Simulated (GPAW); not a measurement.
# Cost against accuracy in the optics of SrO, part 2 of 2

Aim: to see which settings the spectrum of SrO depends on, and what each costs. The cell comes from an older database entry, whose edges can differ from later determinations, mostly by under a per cent.

GPAW 26.7.0; DFT, PBE, plane-wave PAW (GPAW data sets), scalar-relativistic, RPA, optical limit.

So far, electronic dielectric constant ε∞, mean over x, y and z (by symmetry where fewer were run): step 4 (dielectric function, RPA) 3.58.

The database entry behind the starting cell differs from later determinations by our own check (about 0.5 % short), so it need not match the best structure at ambient conditions.

## (8) Scissors of 1.6 eV

Input file df.py:

```python
from gpaw.response.df import DielectricFunction

df = DielectricFunction('full.gpw', frequencies={'type': 'nonlinear', 'domega0': 0.03, 'omega2': 8},
                        ecut=50,
                        eta=0.15,
                        nbands=35,
                        eshift=1.6,
                        txt='df.txt')
for direction in ['x']:
    df.get_dielectric_function(xc='RPA', direction=direction, filename=f'df_{direction}.csv')
```

On the command line:

```sh
$ OMP_NUM_THREADS=1 python df.py
```

Numbers of over 12 decimals in the logs are rounded to 6 here.

Output:

```text
Using integrator: PointIntegrator
NonLinearFrequencyDescriptor(from 0.000 to 79.533 eV, 519 points)
Nonperiodic BCs:  [False False False]
Using integrator: PointIntegrator
NonLinearFrequencyDescriptor(from 0.000 to 79.533 eV, 519 points)
Nonperiodic BCs:  [False False False]

Calculating chi0 body with:
    Ground state adapter containing:
    Number of spins: 1
    Number of kpoints: 1728
    Number of irreducible kpoints: 72
    Number of completely occupied states: 8
    Number of partially occupied states: 8

    Linear response parametrization:
    q_c: [0.0, 0.0, 0.0]
[...]
Calculating chi0 optical extensions with:
    Ground state adapter containing:
    Number of spins: 1
    Number of kpoints: 1728
    Number of irreducible kpoints: 72
    Number of completely occupied states: 8
    Number of partially occupied states: 8

    Linear response parametrization:
    Number of frequency points: 519
    Planewave cutoff: 50.0
    Number of bands: 35
    Number of planewaves: 27
    Broadening (eta): 0.15
Integrating chi0 head and wings.

Symmetries of q_c:
    Direct symmetries (Uq -> q): 48
    Indirect symmetries (TUq -> q): 0
In total 48 allowed symmetries.

72 groups of equivalent kpoints. 95.833333% reduction.

Integral kind: spectral function wings
```

Elapsed: 6.4 s, on 1 thread of Arm Neoverse V2, shared host; peak memory 0.22 GiB.

Read-outs, printed or worked out from the files:

| Item | Value |
| --- | --- |
| electronic dielectric constant ε∞, mean over x, y and z (by symmetry where fewer were run) | 3.188 |
| main peak of Im epsilon, first axis | 10.98 eV |

The runs together. Im ε against photon energy; read off at these points:

```tsv
photon energy (eV)	base run	scissors of 1.6 eV
0.000	0	0
0.250	0.00349	0.00174
0.500	0.00707	0.00349
0.750	0.0108	0.00530
1.000	0.0149	0.00717
1.250	0.0194	0.00914
1.500	0.0245	0.0112
1.750	0.0306	0.0135
2.000	0.0379	0.0160
2.250	0.0474	0.0188
2.500	0.0603	0.0219
2.750	0.0797	0.0255
3.000	0.114	0.0298
3.250	0.198	0.0349
3.500	0.438	0.0412
3.750	0.797	0.0493
4.000	1.14	0.0603
4.250	1.08	0.0762
4.500	1.86	0.102
4.750	1.46	0.158
5.000	1.80	0.331
5.250	2.18	0.663
5.500	1.94	0.962
5.750	2.30	1.10
6.000	2.59	1.51
6.250	2.34	1.66
6.500	2.65	1.69
6.750	2.76	2.18
7.000	2.94	1.92
7.250	3.11	2.15
7.500	3.50	2.53
7.612	3.63	2.60
7.750	3.37	2.47
8.000	3.54	2.43
8.250	3.33	2.81
8.500	2.87	2.90
8.750	2.76	3.06
9.000	3.36	3.36
9.250	4.45	3.59
9.350	4.87	3.37
9.500	4.65	3.38
9.750	3.78	3.47
10.000	3.50	3.05
10.250	3.11	2.71
10.500	2.95	3.13
10.750	2.48	3.88
10.955	2.27	4.88
11.000	2.27	4.85
11.250	2.04	4.09
11.500	1.69	3.68
11.750	1.53	3.25
12.000	1.22	3.06
12.250	0.974	2.66
12.500	0.809	2.30
12.750	0.702	2.13
13.000	0.745	1.90
13.250	1.20	1.56
13.425	1.60	1.48
13.500	1.58	1.37
13.750	1.51	1.06
```

ε∞ goes from 3.58 to 3.19 and the main peak goes from 9.38 to 11.0 eV, at about the same cost with the bands' step included (this step alone took 6.4 s, against 6.4 s).

## (9) Scissors of 2 eV

Edit df.py of step 8 so:

```diff
@@ -6,3 +6,3 @@
                         nbands=35,
-                        eshift=1.6,
+                        eshift=2.0,
                         txt='df.txt')
```

On the command line:

```sh
$ OMP_NUM_THREADS=1 python df.py
```

Output:

```text
Using integrator: PointIntegrator
NonLinearFrequencyDescriptor(from 0.000 to 79.533 eV, 519 points)
Nonperiodic BCs:  [False False False]
Using integrator: PointIntegrator
NonLinearFrequencyDescriptor(from 0.000 to 79.533 eV, 519 points)
Nonperiodic BCs:  [False False False]

Calculating chi0 body with:
    Ground state adapter containing:
    Number of spins: 1
    Number of kpoints: 1728
    Number of irreducible kpoints: 72
    Number of completely occupied states: 8
    Number of partially occupied states: 8

    Linear response parametrization:
    q_c: [0.0, 0.0, 0.0]
[...]
Calculating chi0 optical extensions with:
    Ground state adapter containing:
    Number of spins: 1
    Number of kpoints: 1728
    Number of irreducible kpoints: 72
    Number of completely occupied states: 8
    Number of partially occupied states: 8

    Linear response parametrization:
    Number of frequency points: 519
    Planewave cutoff: 50.0
    Number of bands: 35
    Number of planewaves: 27
    Broadening (eta): 0.15
Integrating chi0 head and wings.

Symmetries of q_c:
    Direct symmetries (Uq -> q): 48
    Indirect symmetries (TUq -> q): 0
In total 48 allowed symmetries.

72 groups of equivalent kpoints. 95.833333% reduction.

Integral kind: spectral function wings
```

It took 6.3 s on 1 thread; peak memory 0.22 GiB.

This step gave:

```
electronic dielectric constant ε∞, mean over x, y and z (by symmetry where fewer were run) : 3.110
main peak of Im epsilon, first axis                                                        : 11.39 eV
```

The runs together. Im ε against photon energy; read off at these points:

```tsv
photon energy (eV)	base run	scissors of 2 eV
0.00	0	0
0.50	0.00707	0.00302
1.00	0.0149	0.00618
1.50	0.0245	0.00963
2.00	0.0379	0.0136
2.50	0.0603	0.0184
3.00	0.114	0.0244
3.50	0.438	0.0327
4.00	1.14	0.0451
4.50	1.86	0.0666
5.00	1.80	0.120
5.50	1.94	0.445
6.00	2.59	1.15
6.50	2.65	1.86
7.00	2.94	1.81
7.50	3.50	1.95
7.61	3.63	2.09
8.00	3.54	2.59
8.50	2.87	2.66
9.00	3.36	2.96
9.35	4.87	3.29
9.50	4.65	3.52
10.00	3.50	3.55
10.50	2.95	2.88
11.00	2.27	3.37
11.40	1.89	4.88
11.50	1.69	4.66
12.00	1.22	3.51
12.50	0.809	2.97
13.00	0.745	2.27
13.43	1.60	1.84
13.50	1.58	1.69
```

ε∞ goes from 3.58 to 3.11 and the main peak goes from 9.38 to 11.4 eV, at about the same cost with the bands' step included (this step alone took 6.3 s, against 6.4 s).

## (10) Cost and result

Times include the step that made the bands; memory is that of the last step alone.

Times are for 1 thread of Arm Neoverse V2, shared host. The runs compared:

```tsv
no.	run	electronic dielectric constant ε∞, mean over x, y and z (by symmetry where fewer were run)	main peak of Im epsilon, first axis (eV)	time	memory (GiB)
1	dielectric function, RPA	3.581	9.378	51 s	0.22
2	scissors of 0.4 eV	3.466	9.778	51 s	0.22
3	scissors of 0.8 eV	3.364	10.18	51 s	0.22
4	scissors of 1.2 eV	3.271	10.59	51 s	0.22
5	scissors of 1.6 eV	3.188	10.98	51 s	0.22
6	scissors of 2 eV	3.110	11.39	51 s	0.22
```

## (11) What came out

| Item | Value |
| --- | --- |
| electronic dielectric constant ε∞, mean over x, y and z (by symmetry where fewer were run) (RPA) | 3.58 |
| main peak of Im epsilon, first axis | 9.38 eV |

What this shows: ε∞ moves most in “scissors of 2 eV” (-13 %), “scissors of 1.6 eV” (-11 %) and “scissors of 1.2 eV” (-9 %). On the mesh the gap is 3.36 eV and the least direct gap 3.42 eV, so on this mesh the band edges lie at different points. Across the runs of step 10 the electronic dielectric constant ε∞, mean over x, y and z (by symmetry where fewer were run) runs from 3.11 (scissors of 2 eV) to 3.58 (dielectric function, RPA). Excitons and phonon-assisted transitions are missing; PBE gaps are as a rule too small, which pulls the onset down and ε∞ up. The sum runs over mesh points, so small or evenly spaced maxima can still be ripples of the mesh. In this version of GPAW the matrix elements of the optical limit are incomplete, which can lower ε − 1 by up to a tenth where first-row anions or d states rule, and shift it by more in d metals.

[Machine, clock and banner lines and Python warnings are left out of the logs.]

[Logs are printed without paths, hosts, clocks, repeated set-up lines and the standing remarks that a program may print on its own settings, such as how far it seeks lower states.]

[Hosts, paths, dates, database ids (printed as entryN), source tags and the programs' standing remarks are cut or masked in the printed files.]
